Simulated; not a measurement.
# ZrS2 (P-3m1): a volume series of phonon spectra, part 3 of 5

Wanted: mode Grüneisen parameters of ZrS2 and a free-energy fit over volumes. The starting cell is a computed one from a database.

DFT LDA, scalar-relativistic, plane waves, PAW; PAW set soft_1.

So far, highest frequency (cm⁻¹): step 6 (phonons, V/V0 1) 348.

## (7) Relaxing at fixed volume, V/V0 1.015

Each volume of the series is relaxed in shape and positions, since modes respond to internal strain as well.

The cell differs from the one that the last finished run ended in (a 3.595 → 3.613 Å, b 3.595 → 3.613 Å, c 5.653 → 5.682 Å).

input.yaml reads:

```yaml
crystal:
  lattice:
    - [3.6133878621, 0.0, 0.0]
    - [-1.8066939311, 3.1292856823, 0.0]
    - [0.0, 0.0, 5.6815891701]
  atoms:
    - { symbol: Zr, position: [0.0, 0.0, 0.0] }
    - { symbol: S, position: [0.6666666667, 0.3333333333, 0.7431865134] }
    - { symbol: S, position: [0.3333333333, 0.6666666667, 0.2568134866] }
kpoints:
  mp_grid: { grid: [12, 12, 6] }
hamiltonian:
  xc: lda
  pseudopotentials: { kind: paw, paw: { folder: soft_1 }, xc_functional: pbe }
scf:
  occupations: { method: fixed }
  lower_state_search: "off"
output:
  forces: true
  stress: true
  eigenvalues: true
relax:
  adjacent_minimum: "off"
  f_tol: 0.001
  max_steps: 60
  cell: { stress_tol: 0.01, fix: [volume] }
```

On the command line:

```
$ dft run input.yaml --threads 18 --pin off --max-ram 92160MiB --backend cuda --events-out ev --progress --plain --runs-dir out --max-vram 78GiB
```

Numbers of over 12 decimals in the logs are rounded to 6 here.

What it wrote:

```text
[...]
Crystal: 3 atoms, lattice volume = 64.244 Å³
Basis set: ecut = 420 eV, 1243 PW (Γ)
Bands: 16, of which v1, the nominal top of the filled ones, is band 12 counted from 1 (11 counted from 0)
Symmetry: 12 space group operations
[...]
k-points: 100 of 864
[...]
--- Relaxed structure (4 steps of the walk, 4 accepted, 1 SCFs on fresh bases) ---
[...]
cell:  # Å, volume = 64.2436 Å³
    - [3.604105, 2.87932578748852e-11, 0]
    - [-1.802052, 3.121246, 0]
    - [0, 0.0, 5.710895]
  atoms:
    - { symbol: Zr, position: [0, 0, 0.0] }
    - { symbol: S, position: [0.666667, 0.333333, 0.746214] }
    - { symbol: S, position: [0.333333, 0.666667, 0.253786] }
[key lines of the parts left out:]
SCF converged after 8 iterations
Free energy (F): -5821.293242 eV
Fermi energy:    7.775892 eV
P = ⅓ Tr σ = -0.4647 GPa (-4.647 kbar)
```

Elapsed: 4.7 s, on 1 × NVIDIA GB200 with 18 threads of Arm Neoverse V2, shared host; peak memory 1.1 GiB.

Relaxation path:

```
step  energy less that of the first step (eV)  largest force component (eV/Å)  pressure (GPa)  volume (Å³)
   1                                   0.0000                          0.1757           -1.55        64.24
   2                                  -0.0004                          0.1824            0.49        64.24
   3                                  -0.0032                          0.0045           -0.47        64.24
   4                                  -0.0032                          0.0001           -0.46        64.24
  5*                                  -0.0032                          0.0001           -0.46        64.24
```

Relaxation steps marked * repeat the geometry before them on a plane-wave basis chosen anew for their cell, so energy and pressure can jump there.

Forces are held to the 12 operations that the run works with; a distortion that breaks them can't arise in this run.

```
conventional cell, symmetrised  before  after  change
                         a (Å)   3.613  3.604  -0.3 %
                         b (Å)   3.613  3.604  -0.3 %
                         c (Å)   5.682  5.711  +0.5 %
              volume (Å³/atom)   21.41  21.41  -0.0 %
```

The atoms that moved most (Å, as changes of fractional coordinates times the final cell):

```
atom     dx     dy      dz  length
  S2  0.000  0.000   0.017   0.017
  S3  0.000  0.000  -0.017   0.017
```

Final coordinates:

```xyz
3
Lattice="3.6041 0.0000 0.0000 -1.8021 3.1212 0.0000 0.0000 0.0000 5.7109" Properties=species:S:1:pos:R:3 pbc="T T T"
Zr    0.0000    0.0000    0.0000
S     1.8021    1.0404    4.2616
S     0.0000    2.0808    1.4493
```

The relaxation ends with a largest force component of 9.9e-5 eV/Å.

## (8) Lattice dynamics at this volume, V/V0 1.015

Phonons at this volume give one point of F(V, T); meshes stay fixed along the series.

input.yaml, the sections that differ from step 7:

```yaml
crystal:
  lattice:
    - [3.6041046638, 0.0, 0.0]
    - [-1.8020523319, 3.1212461967, 0.0]
    - [0.0, 0.0, 5.7108953364]
  atoms:
    - { symbol: Zr, position: [0.0, 0.0, 0.0] }
    - { symbol: S, position: [0.6666666667, 0.3333333333, 0.7462144305] }
    - { symbol: S, position: [0.3333333333, 0.6666666667, 0.2537855695] }
output:
  eigenvalues: true
phonons:
  method: dfpt
  dielectric: true
  rigid_motions: translations
  qmesh: [3, 3, 2]
  temperatures: { t_max: 1000, t_step: 50 }
  qpath:
    path:
      - [[0.0, 0.0, 0.0], [0.5, 0.0, 0.0], [0.33333333, 0.33333333, 0.0], [0.0, 0.0, 0.0], [0.0, 0.0, 0.5], [0.5, 0.0, 0.5], [0.33333333, 0.33333333, 0.5], [0.0, 0.0, 0.5]]
      - [[0.5, 0.0, 0.5], [0.5, 0.0, 0.0]]
      - [[0.33333333, 0.33333333, 0.0], [0.33333333, 0.33333333, 0.5]]
    npoints: 10
# kpoints, hamiltonian, scf: as in step 7
# relax: removed
```

What it wrote:

```text
[...]
Crystal: 3 atoms, lattice volume = 64.244 Å³
Basis set: ecut = 420 eV, 1243 PW (Γ), exchange–correlation on 50×50×80 points (8 copies of the dense FFT grid, shifted against one another)
Bands: 16, of which v1, the nominal top of the filled ones, is band 12 counted from 1 (11 counted from 0)
Symmetry: 12 space group operations
k-points: 242 of 864 (irreducible under 2 space group operations, time reversal used)
[...]
ω (cm⁻¹)  modes    IR ((D/Å)²/amu)
[...]
optical modes at Γ + LO–TO along q̂ = [0.0000, 1.0000, 0.0000]:
      ω (cm⁻¹)  modes    IR ((D/Å)²/amu)
[...]
optical modes at Γ + LO–TO along q̂ = [0.0000, 0.0000, 1.0000]:
      ω (cm⁻¹)  modes    IR ((D/Å)²/amu)
        163.58      2            60.7897
        254.13      2             0.0000
        317.85      1             0.0000
        344.54      1             2.8429
--- Phonons (arbitrary-q DFPT): 6 irreducible q on the 3×3×2 mesh ---
[...]
interpolated dispersion: 94 rows × 9 modes
[...]
[key lines of the parts left out:]
SCF converged after 10 iterations
```

Elapsed: 15 s, on 1 × NVIDIA GB200 with 18 threads; peak memory 2.4 GiB.

LO-TO term included. The phonon branches at the labelled points (cm⁻¹):

```
    point  branch 1  branch 2  branch 3  branch 4  branch 5  branch 6  branch 7  branch 8  branch 9
        Γ         0         0         0       164       254       254       318       324       324
  halfway        59        77       138       183       243       258       297       311       333
        M        57       122       189       195       249       251       276       326       330
  halfway        63       145       191       220       248       249       282       321       321
        K        68       179       179       242       242       248       304       304       314
  halfway        59        90       157       199       242       256       298       310       325
        Γ         0         0         0       164       254       254       318       324       324
  halfway        21        21        41       166       166       253       253       316       345
        A        29        29        58       169       169       252       252       314       346
  halfway        73        77       138       186       243       262       294       307       316
        L        52       125       184       196       248       250       280       322       330
  halfway        59       147       188       221       247       248       284       316       323
        H        64       180       180       242       242       246       304       304       314
  halfway        68        92       155       203       240       260       304       305       308
        A        29        29        58       169       169       252       252       314       346
jump to L        52       125       184       196       248       250       280       322       330
  halfway        54       124       186       195       248       250       278       326       328
        M        57       122       189       195       249       251       276       326       330
jump to K        68       179       179       242       242       248       304       304       314
  halfway        66       179       179       242       242       247       304       304       314
        H        64       180       180       242       242       246       304       304       314
```

The phonon branches as a text plot (rows in cm⁻¹):

```
    338 |    ***               ******                 ***
    324 |****   ****     *******     * *******       *   ****
    310 | ******    *********   **********   ************    ****
    295 |    *      * ****            **      * *** *
    281 |     ******                    ******           ****
    266 |                           ***            ****
    252 |***************************** ************  ************
    238 |    **     *******           ***     ******* *      ****
    223 |          *    *           *        *
    209 |         *      *                  *     **
    194 |    *******  **               ***** *   *  *  * ****
    180 |   *  *    **  ****       * **  **** *** *  **  **  ****
    166 |***  *     * *     *********   *     * *      **
    151 |    *     *   *               *     *   * *
    137 |         *     * *           *     *       *
    122 |       **                       ***             ****
    108 |   * **         * *            *         *  *
     94 |  * *                       * *           *
     79 |                             *             * *
     65 | * ****  ********* *      *** ***   ************    ****
     50 |  **   **        **     **  *    ***        * * ****
     36 |***                **  *  **                 ***
     22 |**                  * ****
      7 |                     **
         Γ      M    K        Γ   A       L    H       A|L M|K  H
```

No mode is imaginary beyond numerical noise at the solved wavevectors. The highest zone-centre mode (no LO–TO term) moved by -0.5 % for a volume change of +1.5 %.

## (9) Relaxing at fixed volume, V/V0 0.985

Each volume of the series is relaxed in shape and positions, since modes respond to internal strain as well.

The cell differs from the one that the last finished run ended in (a 3.604 → 3.577 Å, b 3.604 → 3.577 Å, c 5.711 → 5.625 Å).

input.yaml, the sections that differ from step 8:

```yaml
crystal:
  lattice:
    - [3.5774313687, 0.0, 0.0]
    - [-1.7887156844, 3.0981464456, 0.0]
    - [0.0, 0.0, 5.6250521939]
  atoms:
    - { symbol: Zr, position: [0.0, 0.0, 0.0] }
    - { symbol: S, position: [0.6666666667, 0.3333333333, 0.7431865134] }
    - { symbol: S, position: [0.3333333333, 0.6666666667, 0.2568134866] }
output:
  forces: true
  stress: true
  eigenvalues: true
relax:
  adjacent_minimum: "off"
  f_tol: 0.001
  max_steps: 60
  cell: { stress_tol: 0.01, fix: [volume] }
# kpoints, hamiltonian, scf: as in step 8
# phonons: removed
```

What it wrote:

```text
[...]
Crystal: 3 atoms, lattice volume = 62.345 Å³
Basis set: ecut = 420 eV, 1201 PW (Γ)
Bands: 16, of which v1, the nominal top of the filled ones, is band 12 counted from 1 (11 counted from 0)
Symmetry: 12 space group operations
[...]
k-points: 100 of 864
[...]
--- Relaxed structure (5 steps of the walk, 5 accepted, 1 SCFs on fresh bases) ---
[...]
cell:  # Å, volume = 62.3447 Å³
    - [3.585813, 2.893507828245579e-11, 0]
    - [-1.792907, 3.105405, 0]
    - [0, 0, 5.598786]
  atoms:
    - { symbol: Zr, position: [0, 0, 0.0] }
    - { symbol: S, position: [0.666667, 0.333333, 0.740194] }
    - { symbol: S, position: [0.333333, 0.666667, 0.259806] }
[key lines of the parts left out:]
SCF converged after 8 iterations
Free energy (F): -5821.293062 eV
Fermi energy:    8.331901 eV
P = ⅓ Tr σ = 0.5592 GPa (5.592 kbar)
```

Elapsed: 5.7 s, on 1 × NVIDIA GB200 with 18 threads; peak memory 1.1 GiB.

Step by step:

```
step  energy less that of the first step (eV)  largest force component (eV/Å)  pressure (GPa)  volume (Å³)
   1                                   0.0000                          0.1861            1.67        62.34
   2                                  -0.0010                          0.1654           -0.31        62.34
   3                                  -0.0033                          0.0009            0.54        62.34
   4                                  -0.0033                          0.0001            0.56        62.34
   5                                  -0.0033                          0.0000            0.56        62.34
  6*                                  -0.0033                          0.0000            0.56        62.34
```

Relaxation steps marked * repeat the geometry before them on a plane-wave basis chosen anew for their cell, so energy and pressure can jump there.

Forces are held to the 12 operations that the run works with; a distortion that breaks them can't arise in this run.

```
conventional cell, symmetrised  before  after  change
                         a (Å)   3.577  3.586  +0.2 %
                         b (Å)   3.577  3.586  +0.2 %
                         c (Å)   5.625  5.599  -0.5 %
              volume (Å³/atom)   20.78  20.78  -0.0 %
```

The atoms that moved most (Å, as changes of fractional coordinates times the final cell):

```
atom     dx     dy      dz  length
  S3  0.000  0.000   0.017   0.017
  S2  0.000  0.000  -0.017   0.017
```

The relaxed structure:

```cif
data_structure
_symmetry_space_group_name_H-M 'P 1'
_symmetry_Int_Tables_number 1
_cell_length_a 3.5858
_cell_length_b 3.5858
_cell_length_c 5.5988
_cell_angle_alpha 90.000
_cell_angle_beta 90.000
_cell_angle_gamma 120.000
_cell_volume 62.34
loop_
_atom_site_label
_atom_site_type_symbol
_atom_site_fract_x
_atom_site_fract_y
_atom_site_fract_z
_atom_site_occupancy
Zr1 Zr 0.00000 0.00000 0.00000 1
S2 S 0.66667 0.33333 0.74019 1
S3 S 0.33333 0.66667 0.25981 1
```

The relaxation ends with a largest force component of 2.0e-5 eV/Å.

## (10) Phonons, V/V0 0.985

The same q-mesh and k-mesh are kept at every volume, so that much of their error can cancel in the differences.

input.yaml, the sections that differ from step 9:

```yaml
crystal:
  lattice:
    - [3.5858130014, 0.0, 0.0]
    - [-1.7929065007, 3.1054051524, 0.0]
    - [0.0, 0.0, 5.598786452]
  atoms:
    - { symbol: Zr, position: [0.0, 0.0, 0.0] }
    - { symbol: S, position: [0.6666666667, 0.3333333333, 0.7401936699] }
    - { symbol: S, position: [0.3333333333, 0.6666666667, 0.2598063301] }
output:
  eigenvalues: true
phonons:
  method: dfpt
  dielectric: true
  rigid_motions: translations
  qmesh: [3, 3, 2]
  temperatures: { t_max: 1000, t_step: 50 }
  qpath:
    path:
      - [[0.0, 0.0, 0.0], [0.5, 0.0, 0.0], [0.33333333, 0.33333333, 0.0], [0.0, 0.0, 0.0], [0.0, 0.0, 0.5], [0.5, 0.0, 0.5], [0.33333333, 0.33333333, 0.5], [0.0, 0.0, 0.5]]
      - [[0.5, 0.0, 0.5], [0.5, 0.0, 0.0]]
      - [[0.33333333, 0.33333333, 0.0], [0.33333333, 0.33333333, 0.5]]
    npoints: 10
# kpoints, hamiltonian, scf: as in step 9
# relax: removed
```

What it wrote:

```text
[...]
Crystal: 3 atoms, lattice volume = 62.345 Å³
Basis set: ecut = 420 eV, 1201 PW (Γ), exchange–correlation on 48×48×80 points (8 copies of the dense FFT grid, shifted against one another)
Bands: 16, of which v1, the nominal top of the filled ones, is band 12 counted from 1 (11 counted from 0)
Symmetry: 12 space group operations
k-points: 242 of 864 (irreducible under 2 space group operations, time reversal used)
[...]
ω (cm⁻¹)  modes    IR ((D/Å)²/amu)
[...]
optical modes at Γ + LO–TO along q̂ = [0.0000, 1.0000, 0.0000]:
      ω (cm⁻¹)  modes    IR ((D/Å)²/amu)
[...]
optical modes at Γ + LO–TO along q̂ = [0.0000, 0.0000, 1.0000]:
      ω (cm⁻¹)  modes    IR ((D/Å)²/amu)
        167.19      2            60.6597
        256.17      2             0.0000
        324.31      1             0.0000
        348.80      1             3.2523
--- Phonons (arbitrary-q DFPT): 6 irreducible q on the 3×3×2 mesh ---
[...]
interpolated dispersion: 94 rows × 9 modes
[...]
[key lines of the parts left out:]
SCF converged after 10 iterations
```

The job ended after 15 s (1 × NVIDIA GB200 with 18 threads; peak memory 2.5 GiB).

No mode is imaginary beyond numerical noise at the solved wavevectors. The highest zone-centre mode (no LO–TO term) moved by +0.6 % for a volume change of -1.5 %.

## (11) Relaxing at fixed volume, V/V0 1.03

Each volume of the series is relaxed in shape and positions, since modes respond to internal strain as well.

The cell differs from the one that the last finished run ended in (a 3.586 → 3.631 Å, b 3.586 → 3.631 Å, c 5.599 → 5.709 Å).

input.yaml, the sections that differ from step 10:

```yaml
crystal:
  lattice:
    - [3.6311008308, 0.0, 0.0]
    - [-1.8155504154, 3.1446255632, 0.0]
    - [0.0, 0.0, 5.7094405425]
  atoms:
    - { symbol: Zr, position: [0.0, 0.0, 0.0] }
    - { symbol: S, position: [0.6666666667, 0.3333333333, 0.7431865134] }
    - { symbol: S, position: [0.3333333333, 0.6666666667, 0.2568134866] }
output:
  forces: true
  stress: true
  eigenvalues: true
relax:
  adjacent_minimum: "off"
  f_tol: 0.001
  max_steps: 60
  cell: { stress_tol: 0.01, fix: [volume] }
# kpoints, hamiltonian, scf: as in step 10
# phonons: removed
```

What it wrote:

```text
[...]
Crystal: 3 atoms, lattice volume = 65.193 Å³
Basis set: ecut = 420 eV, 1255 PW (Γ)
Bands: 16, of which v1, the nominal top of the filled ones, is band 12 counted from 1 (11 counted from 0)
Symmetry: 12 space group operations
[...]
k-points: 100 of 864
[...]
--- Relaxed structure (4 steps of the walk, 4 accepted, 1 SCFs on fresh bases) ---
[...]
cell:  # Å, volume = 65.1930 Å³
    - [3.611340, 0.0, 2.547122274880076e-18]
    - [-1.805670, 3.127513, -6.367805687200231e-19]
    - [4.0050232313831535e-18, 1.1561506203748768e-18, 5.772093]
  atoms:
    - { symbol: Zr, position: [0, 0, 0] }
    - { symbol: S, position: [0.666667, 0.333333, 0.749294] }
    - { symbol: S, position: [0.333333, 0.666667, 0.250706] }
[key lines of the parts left out:]
SCF converged after 7 iterations
Free energy (F): -5821.289362 eV
Fermi energy:    7.512284 eV
P = ⅓ Tr σ = -0.8353 GPa (-8.353 kbar)
```

The job ended after 4.6 s (1 × NVIDIA GB200 with 18 threads; peak memory 1.1 GiB).

The steps of the relaxation:

```
step  energy less that of the first step (eV)  largest force component (eV/Å)  pressure (GPa)  volume (Å³)
   1                                   0.0000                          0.3424           -2.98        65.19
   2                                  -0.0003                          0.3862            1.16        65.19
   3                                  -0.0128                          0.0133           -0.90        65.19
   4                                  -0.0128                          0.0001           -0.84        65.19
  5*                                  -0.0128                          0.0001           -0.84        65.19
```

Relaxation steps marked * repeat the geometry before them on a plane-wave basis chosen anew for their cell, so energy and pressure can jump there.

The run keeps the 12 symmetry operations that it works with, so distortions that break them were not tested.

```
conventional cell, symmetrised  before  after  change
                         a (Å)   3.631  3.611  -0.5 %
                         b (Å)   3.631  3.611  -0.5 %
                         c (Å)   5.709  5.772  +1.1 %
              volume (Å³/atom)   21.73  21.73  +0.0 %
```

The atoms that moved most (Å, as changes of fractional coordinates times the final cell):

```
atom     dx     dy      dz  length
  S2  0.000  0.000   0.035   0.035
  S3  0.000  0.000  -0.035   0.035
```

Final coordinates:

```cif
data_structure
_symmetry_space_group_name_H-M 'P 1'
_symmetry_Int_Tables_number 1
_cell_length_a 3.6113
_cell_length_b 3.6113
_cell_length_c 5.7721
_cell_angle_alpha 90.000
_cell_angle_beta 90.000
_cell_angle_gamma 120.000
_cell_volume 65.19
loop_
_atom_site_label
_atom_site_type_symbol
_atom_site_fract_x
_atom_site_fract_y
_atom_site_fract_z
_atom_site_occupancy
Zr1 Zr 0.00000 0.00000 0.00000 1
S2 S 0.66667 0.33333 0.74929 1
S3 S 0.33333 0.66667 0.25071 1
```

The relaxation ends with a largest force component of 9.7e-5 eV/Å.

(Continued in part 4 of 5.)

[Logs are printed without paths, hosts, clocks, repeated set-up lines and the standing remarks that a program may print on its own settings, such as how far it seeks lower states.]

[Hosts, paths, dates, database ids (printed as entryN), source tags and the programs' standing remarks are cut or masked in the printed files.]

[A step with changed settings may run another functional than the one named; its input shows which.]

[Of the runs on displaced cells, only some may be shown.]
